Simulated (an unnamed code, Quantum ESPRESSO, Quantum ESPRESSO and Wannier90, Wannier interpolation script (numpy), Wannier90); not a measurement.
# Zr: intrinsic spin Hall effect

Aim: the intrinsic spin Hall conductivity of Zr and its change with filling.

Method: PBE, plane waves, spinors with spin–orbit coupling; Wannier interpolation, in Quantum ESPRESSO and Wannier90.

**1. Starting point**

Symmetry: P6_3/mmc, No. 194, hexagonal system. The conventional cell has a = 3.232 Å, b = 3.232 Å, c = 5.147 Å, α = 90.00°, β = 90.00°, γ = 120.00°. Nearest to Zr lie 12 Zr at 3.18 to 3.23 Å.

Structure file:

```cif
data_structure
_symmetry_space_group_name_H-M 'P 1'
_symmetry_Int_Tables_number 1
_cell_length_a 3.2320
_cell_length_b 3.2320
_cell_length_c 5.1470
_cell_angle_alpha 90.000
_cell_angle_beta 90.000
_cell_angle_gamma 120.000
_cell_volume 46.56
loop_
_atom_site_label
_atom_site_type_symbol
_atom_site_fract_x
_atom_site_fract_y
_atom_site_fract_z
_atom_site_occupancy
Zr1 Zr 0.33333 0.66667 0.25000 1
Zr2 Zr 0.66667 0.33333 0.75000 1
```

The cell is taken from the Crystallography Open Database. 

**2. The state with spin–orbit coupling**

A spin Hall current needs spin–orbit coupling here, so the states are spinors from the start. The run fixes the density and the energy scale for the windows of the Wannier step.

scf.in

```
&control
  calculation = 'scf', prefix = 'w', outdir = './tmp', pseudo_dir = './pseudo'
/
&system
  ibrav = 0, nat = 2, ntyp = 1
  ecutwfc = 56
  occupations = 'smearing', smearing = 'fd', degauss = 0.003675
  nbnd = 55
  noncolin = .true., lspinorb = .true.
/
&electrons
  conv_thr = 1e-09, mixing_beta = 0.4, mixing_mode = 'plain', electron_maxstep = 100
/
CELL_PARAMETERS angstrom
 3.23200000 0.00000000 0.00000000
 -1.61600000 2.79899410 0.00000000
 0.00000000 0.00000000 5.14700000
ATOMIC_SPECIES
 Zr 1.0 Zr.upf
ATOMIC_POSITIONS crystal
 Zr 0.33333333 0.66666667 0.25000000
 Zr 0.66666667 0.33333333 0.75000000
K_POINTS automatic
 8 8 4 0 0 0
```

Run with:

```
$ OMP_NUM_THREADS=1 mpirun -n 2 pw.x -nk 2 -in scf.in > scf.out
```

Output:

```text
[excerpt: banner, timings and solver notes left out]
Program PWSCF v.7.5 starts
     bravais-lattice index     =            0
     lattice parameter (alat)  =       6.1076  a.u.
     unit-cell volume          =     314.2130 (a.u.)^3
     number of atoms/cell      =            2
     number of atomic types    =            1
     number of electrons       =        24.00
     number of Kohn-Sham states=           55
     kinetic-energy cutoff     =      56.0000  Ry
     charge density cutoff     =     224.0000  Ry
     scf convergence threshold =      1.0E-09
     mixing beta               =       0.4000
     number of iterations used =            8  plain     mixing
     Exchange-correlation= PBE
                           (   1   4   3   4   0   0   0)
     Non magnetic calculation with spin-orbit
     celldm(1)=   6.107595  celldm(2)=   0.000000  celldm(3)=   0.000000
     celldm(4)=   0.000000  celldm(5)=   0.000000  celldm(6)=   0.000000
     crystal axes: (cart. coord. in units of alat)
               a(1) = (   1.000000   0.000000   0.000000 )
               a(2) = (  -0.500000   0.866025   0.000000 )
               a(3) = (   0.000000   0.000000   1.592512 )
     reciprocal axes: (cart. coord. in units 2 pi/alat)
               b(1) = (  1.000000  0.577350 -0.000000 )
               b(2) = (  0.000000  1.154701  0.000000 )
               b(3) = (  0.000000 -0.000000  0.627939 )
     PseudoPot. # 1 for Zr read from file:
     ./pseudo/Zr.upf
     Pseudo is Norm-conserving + core correction, Zval = 12.0
     Generated using ONCVPSP code by D. R. Hamann
     atomic species   valence    mass     pseudopotential
     Zr               12.00     1.00000     Zr( 1.00)
     24 Sym. Ops., with inversion, found (12 have fractional translation)
   Cartesian axes
     site n.     atom                  positions (alat units)
         1        Zr     tau(   1) = (  -0.0000000   0.5773503   0.3981281  )
         2        Zr     tau(   2) = (   0.5000000   0.2886751   1.1943843  )
     number of k points=    30  Fermi-Dirac smearing, width (Ry)=  0.0037
                       cart. coord. in units 2pi/alat
        k(    1) = (   0.0000000   0.0000000   0.0000000), wk =   0.0039062
        k(    2) = (   0.0000000   0.0000000   0.1569847), wk =   0.0078125
        k(    3) = (   0.0000000   0.0000000  -0.3139693), wk =   0.0039062
        k(    4) = (   0.0000000   0.1443376   0.0000000), wk =   0.0234375
        k(    5) = (   0.0000000   0.1443376   0.1569847), wk =   0.0468750
        k(    6) = (   0.0000000   0.1443376  -0.3139693), wk =   0.0234375
        k(    7) = (   0.0000000   0.2886751   0.0000000), wk =   0.0234375
[... cut ...]
   -12.2658 -12.2658 -12.2259 -12.2259 -12.1589 -12.1589 -11.9989 -11.9989
    12.0325  12.0325  12.4903  12.4903  12.5944  12.5944  13.1799  13.1799
    14.3132  14.3132  14.5736  14.5736  15.8323  15.8323  18.2461  18.2461
    18.7476  18.7476  18.8903  18.8903  20.5263  20.5263  20.8127  20.8127
    21.5321  21.5321  24.7701  24.7701  26.2133  26.2133  26.4389  26.4389
    26.5403  26.5403  27.6098  27.6098  27.9108  27.9108  33.0422
          k = 0.2500 0.5774 0.1570 (  2231 PWs)   bands (ev):
   -34.5364 -34.5364 -34.5215 -34.5215 -13.9381 -13.9381 -13.9110 -13.9110
   -12.3652 -12.3652 -12.2222 -12.2222 -12.0871 -12.0871 -11.9433 -11.9433
    11.9999  11.9999  12.7531  12.7531  12.8647  12.8647  12.9076  12.9076
    14.1682  14.1682  14.4349  14.4349  15.8363  15.8363  17.5472  17.5472
    18.3404  18.3404  18.9270  18.9270  20.8830  20.8830  21.0884  21.0884
    22.9249  22.9249  24.3146  24.3146  24.6601  24.6601  26.2301  26.2301
    27.6333  27.6333  28.1139  28.1139  29.2430  29.2430  32.7304
          k = 0.2500 0.5774-0.3140 (  2236 PWs)   bands (ev):
   -34.5289 -34.5289 -34.5289 -34.5289 -13.9494 -13.9494 -13.9221 -13.9221
   -12.4160 -12.4160 -12.2305 -12.2305 -12.0493 -12.0493 -11.8900 -11.8900
    12.2200  12.2200  12.2521  12.2521  13.2524  13.2524  13.2912  13.2912
    14.0454  14.0454  14.0882  14.0882  16.1808  16.1808  16.2529  16.2529
    18.6271  18.6271  18.6362  18.6362  21.5920  21.5920  21.5922  21.5922
    23.6814  23.6814  23.7007  23.7007  24.8753  24.8753  24.9189  24.9189
    28.5257  28.5257  28.5295  28.5295  30.8925  30.8962  30.8997
     the Fermi energy is    14.1636 ev
!    total energy              =    -202.48186088 Ry
     estimated scf accuracy    <          1.4E-10 Ry
     smearing contrib. (-TS)   =      -0.00103198 Ry
     internal energy E=F+TS    =    -202.48082889 Ry
     The total energy is F=E-TS. E is the sum of the following terms:
     one-electron contribution =     -35.63590247 Ry
     hartree contribution      =      27.36207572 Ry
     xc contribution           =     -40.06962143 Ry
     ewald contribution        =    -154.13738072 Ry
     convergence has been achieved in   8 iterations
     XML data file, charge density, pseudopotentials, collected wavefunctions
     Called by init_run:
     Called by electrons:
     Called by c_bands:
     Called by *egterg:
     Called by h_psi:
                                        0.00s GPU  (     520 calls)
     General routines
     Parallel routines
=------------------------------------------------------------------------------=
   JOB DONE.
=------------------------------------------------------------------------------=
=------------------------------------------------------------------------------=
   JOB DONE.
=------------------------------------------------------------------------------=
```

The job ended after 47 s (2 MPI ranks of Intel Xeon at 2.70GHz, shared host; 94 s of CPU time).

Numbers from this step:

```yaml
fermi_energy: 14.16 eV
```

The run, held to time reversal, converged; its Fermi energy lies at 14.16 eV on this program's zero.

**3. States along a path**

A path that lies mostly off the mesh serves as the test of the interpolation.

bands.in

```
&control
  calculation = 'bands', prefix = 'w', outdir = './tmp', pseudo_dir = './pseudo', verbosity = 'low'
/
&system
  ibrav = 0, nat = 2, ntyp = 1
  ecutwfc = 56
  occupations = 'smearing', smearing = 'fd', degauss = 0.003675
  nbnd = 55
  noncolin = .true., lspinorb = .true.
/
&electrons
  conv_thr = 1e-09, mixing_beta = 0.4, mixing_mode = 'plain', electron_maxstep = 100, diago_full_acc = .true.
/
CELL_PARAMETERS angstrom
 3.23200000 0.00000000 0.00000000
 -1.61600000 2.79899410 0.00000000
 0.00000000 0.00000000 5.14700000
ATOMIC_SPECIES
 Zr 1.0 Zr.upf
ATOMIC_POSITIONS crystal
 Zr 0.33333333 0.66666667 0.25000000
 Zr 0.66666667 0.33333333 0.75000000
K_POINTS crystal_b
6
 0.00000000 0.00000000 0.00000000 10
 0.50000000 -0.00000000 0.00000000 10
 0.33333333 0.33333333 0.00000000 10
 0.00000000 0.00000000 0.00000000 10
 0.00000000 0.00000000 0.50000000 10
 0.50000000 -0.00000000 0.50000000 10
```

Run with:

```
$ OMP_NUM_THREADS=1 mpirun -n 2 pw.x -nk 2 -in bands.in > bands.out
```

Output:

```text
[excerpt: banner, timings and solver notes left out]
[banner, memory and clock lines left out]
     bravais-lattice index     =            0
     lattice parameter (alat)  =       6.1076  a.u.
     unit-cell volume          =     314.2130 (a.u.)^3
     number of atoms/cell      =            2
     number of atomic types    =            1
     number of electrons       =        24.00
     number of Kohn-Sham states=           55
     kinetic-energy cutoff     =      56.0000  Ry
     charge density cutoff     =     224.0000  Ry
     Exchange-correlation= PBE
[...]
-34.5378 -34.5378 -34.5378 -34.5378 -13.9342 -13.9342 -13.9342 -13.9342
   -12.3119 -12.3119 -12.3119 -12.3119 -11.8986 -11.8986 -11.8986 -11.8986
    11.2600  11.2600  11.2600  11.2600  13.0703  13.0703  13.0703  13.0703
    15.7458  15.7458  15.7458  15.7458  16.3360  16.3360  16.3360  16.3360
    19.2344  19.2344  19.2344  19.2344  19.3544  19.3544  19.3544  19.3544
    23.2744  23.2744  23.2744  23.2744  27.0316  27.0316  27.0316  27.0316
    27.4882  27.4882  27.4882  27.4882  30.3529  30.3529  30.3529
     XML data file, pseudopotentials, collected wavefunctions
                                        0.00s GPU  (    1030 calls)
                                        0.00s GPU  (    1030 calls)
```

It took 73 s on 2 MPI ranks; 2.4 min of CPU time.

**4. Non-self-consistent run**

This interface needs every point of a uniform mesh, without symmetry, and many empty states for the outer window.

nscf.in

```
&control
  calculation = 'nscf', prefix = 'w', outdir = './tmp', pseudo_dir = './pseudo', verbosity = 'low'
/
&system
  ibrav = 0, nat = 2, ntyp = 1
  ecutwfc = 56
  occupations = 'smearing', smearing = 'fd', degauss = 0.003675
  nbnd = 90
  noncolin = .true., lspinorb = .true.
  nosym = .true., noinv = .true.
/
&electrons
  conv_thr = 1e-09, mixing_beta = 0.4, mixing_mode = 'plain', electron_maxstep = 100, diago_full_acc = .true.
/
CELL_PARAMETERS angstrom
 3.23200000 0.00000000 0.00000000
 -1.61600000 2.79899410 0.00000000
 0.00000000 0.00000000 5.14700000
ATOMIC_SPECIES
 Zr 1.0 Zr.upf
ATOMIC_POSITIONS crystal
 Zr 0.33333333 0.66666667 0.25000000
 Zr 0.66666667 0.33333333 0.75000000
K_POINTS crystal
75
 0.0000000000 0.0000000000 0.0000000000 0.01333333
 0.0000000000 0.0000000000 0.3333333333 0.01333333
 0.0000000000 0.0000000000 0.6666666667 0.01333333
 ... (the rest of the uniform mesh)
```

Run with:

```
$ OMP_NUM_THREADS=1 mpirun -n 2 pw.x -nk 2 -in nscf.in > nscf.out
```

Output:

```text
[excerpt: banner, timings and solver notes left out]
[banner, memory and clock lines left out]
     bravais-lattice index     =            0
     lattice parameter (alat)  =       6.1076  a.u.
     unit-cell volume          =     314.2130 (a.u.)^3
     number of atoms/cell      =            2
     number of atomic types    =            1
     number of electrons       =        24.00
     number of Kohn-Sham states=           90
     kinetic-energy cutoff     =      56.0000  Ry
     charge density cutoff     =     224.0000  Ry
[...]
33.1002  33.1002  33.6820  33.6820  35.5314  35.5314  35.6476  35.6476
    36.9458  36.9458  37.2815  37.2815  39.2968  39.2968  40.0747  40.0747
    40.2265  40.2265  42.2972  42.2972  42.5284  42.5284  42.8324  42.8324
    44.0706  44.0706  45.5930  45.5930  47.5917  47.5917  47.6210  47.6210
    48.4954  48.4954
     the Fermi energy is    13.9955 ev
     (compare with:    14.1636 eV, computed in scf)
     XML data file, pseudopotentials, collected wavefunctions
                                        0.00s GPU  (    1405 calls)
                                        0.00s GPU  (    1405 calls)
```

The job ended after 3.6 min (2 MPI ranks).

**5. Overlaps, projections and spin matrices**

Overlaps between neighbouring points give spreads and the position operator; the spin matrices serve the spin current.

pw2wan.in

```
&inputpp
  outdir = './tmp', prefix = 'w', seedname = 'w'
  write_mmn = .true., write_amn = .true., write_spn = .true., spn_formatted = .true.
/
```

Run with:

```
$ OMP_NUM_THREADS=1 mpirun -n 2 pw2wannier90.x -in pw2wan.in > pw2wannier90.out
```

Output:

```text
[excerpt: banner, timings and solver notes left out]
[banner, memory and clock lines left out]
     Reading nscf_save data
     ./tmp/w.save/
     IMPORTANT: XC functional enforced from input :
     Exchange-correlation= PBE
                           (   1   4   3   4   0   0   0)
     Any further DFT definition will be discarded
     Please, verify this is what you really want
     Reading collected, re-writing distributed wavefunctions
      Spin CASE ( non-collinear )
  Wannier mode is: standalone
  -----------------
  *** Reading nnkp
  -----------------
[...]
-0.000005    0.577353    0.398128  1  1  1    1.000000
[... cut ...]
  *** Compute  A projections
  Number of local k points =       75
  AMN calculated
  ---------------
  *** Compute  M
  ---------------
  Number of local k points =       75
  MMN calculated
  ------------------
  *** Compute  Spin
  ------------------
  Number of local k points =       75
  SPIN calculated
  *** Orbital terms are not computed
  *** SHC terms are not computed
  ----------------
  *** Write bands
  ----------------
  *** Plot info is not printed
  *** Parity info is not printed
  ------------
  *** Stop pp
  ------------
     Internal routines:
     Internal routines:
```

Wall time 45 s (2 MPI ranks).

**6. A changed input**

This run tests a mistake that is easy to make.

w.win

```
num_wann = 36
num_bands = 74
exclude_bands = 1-16
dis_win_max = 47.29
dis_froz_max = 31.47
dis_num_iter = 100
dis_conv_tol = 1e-7
dis_mix_ratio = 0.8
num_iter = 0
conv_tol = 1e-6
conv_window = 4
num_print_cycles = 50
guiding_centres = true
spinors = true
spn_formatted = true
write_u_matrices = true
begin projections
f=0.333333,0.666667,0.250000:s;p;d
f=0.666667,0.333333,0.750000:s;p;d
end projections
begin unit_cell_cart
ang
 3.23200000 0.00000000 0.00000000
 -1.61600000 2.79899410 0.00000000
 0.00000000 0.00000000 5.14700000
end unit_cell_cart
begin atoms_frac
Zr 0.33333333 0.66666667 0.25000000
Zr 0.66666667 0.33333333 0.75000000
end atoms_frac
mp_grid = 5 5 3
begin kpoints
 0.0000000000 0.0000000000 0.0000000000
 0.0000000000 0.0000000000 0.3333333333
 0.0000000000 0.0000000000 0.6666666667
 ... (the rest of the uniform mesh)
end kpoints
```

Run with:

```
$ OMP_NUM_THREADS=1 wannier90.x w > wannier90_bad.out
```

Output:

```text
[excerpt: banners, tables of k-points and intermediate centres left out]
                                    SYSTEM
                                    ------
                              Lattice Vectors (Ang)
                    a_1     3.232000   0.000000   0.000000
                    a_2    -1.616000   2.798994   0.000000
                    a_3     0.000000   0.000000   5.147000
                   Unit Cell Volume:      46.56156  (Ang^3)
                        Reciprocal-Space Vectors (Ang^-1)
                    b_1     1.944055   1.122401  -0.000000
                    b_2     0.000000   2.244801   0.000000
                    b_3     0.000000  -0.000000   1.220747
 *----------------------------------------------------------------------------*
 |   Site       Fractional Coordinate          Cartesian Coordinate (Ang)     |
 +----------------------------------------------------------------------------+
 | zr   1   0.33333   0.66667   0.25000   |   -0.00000   1.86600   1.28675    |
 | zr   2   0.66667   0.33333   0.75000   |    1.61600   0.93300   3.86025    |
 *----------------------------------------------------------------------------*
                                ------------
                                K-POINT GRID
[... cut ...]
 | The following shells are used:                       1,  2                 |
 +----------------------------------------------------------------------------+
 |                        Shell   # Nearest-Neighbours                        |
 |                        -----   --------------------                        |
 |                          1               2                                 |
 |                          2               6                                 |
 +----------------------------------------------------------------------------+
 | Completeness relation is fully satisfied [Eq. (B1), PRB 56, 12847 (1997)]  |
 +----------------------------------------------------------------------------+
 |                  b_k Vectors (Ang^-1) and Weights (Ang^2)                  |
 |                  ----------------------------------------                  |
 |            No.         b_k(x)      b_k(y)      b_k(z)        w_b           |
 |            ---        --------------------------------     --------        |
 +----------------------------------------------------------------------------+
 |                           b_k Directions (Ang^-1)                          |
 |                           -----------------------                          |
 |            No.           x           y           z                         |
 |            ---        --------------------------------                     |
 +----------------------------------------------------------------------------+
 Starting a new Wannier90 calculation ...
 Reading overlaps from w.mmn
 Reading projections from w.amn
 *------------------------------- DISENTANGLE --------------------------------*
 +----------------------------------------------------------------------------+
 |                              Energy  Windows                               |
 |                              ---------------                               |
 |                   Outer:    8.47645  to   47.29000  (eV)                   |
 |                   Inner:    8.47645  to   31.47000  (eV)                   |
 +----------------------------------------------------------------------------+
 ERROR AT K-POINT    1 THERE ARE 40 BANDS INSIDE THE INNER WINDOW AND ONLY36 TARGET BANDS
BANDS: (eV)   8.47645    8.47645   11.09448   11.09448   14.93365   14.93365   15.03242   15.03242   15.13248   15.13248
  15.29253   15.29253   15.61874   15.61874   15.73237   15.73237   16.23330   16.23330   16.29432   16.29432
  18.51909   18.51909   18.59455   18.59455   23.28339   23.28339   24.69989   24.69989   26.40584   26.40584
  27.56462   27.56462   30.90018   30.90018   30.94945   30.94945   30.96674   30.96674   31.14998   31.14998
  31.52597   31.52597   34.01822   34.01822   34.06645   34.06645   36.16443   36.16443   36.19421   36.19421
  38.38906   38.38906   39.22295   39.22295   42.28520   42.28520   42.31644   42.31644   42.32883   42.32883
  42.69770   42.69770   42.89571   42.89571   45.30892   45.30892   46.77114   46.77114   47.04774   47.04774
 Exiting.......
 dis_windows: More states in the frozen window than target WFs
 (rank: 0)
```

The program refused the input before any cycle.

The program's message: “dis_windows: More states in the frozen window than target WFs”

The fault put into the input: more frozen states than functions.

Every frozen state needs a function of its own, and at some k-point this window holds more states than there are functions. The top of the frozen window has to come down.

(Part 1 of 3 ends here.)

[Logs and program files are shortened in this print: banners, set-up blocks, solver, clock and traceback lines can be left out without a mark of their own.]

[Logs are printed without paths, hosts, clocks, repeated set-up lines and the standing remarks that a program may print on its own settings, such as how far it seeks lower states.]

[Hosts, paths, dates, database ids (printed as entryN), source tags and the programs' standing remarks are cut or masked in the printed files.]

[Where a cell is said to come from a database of computed structures, the database is the Materials Project.]

[Lattice constants of own cells that a recipe calls measured were typed without a cited source.]
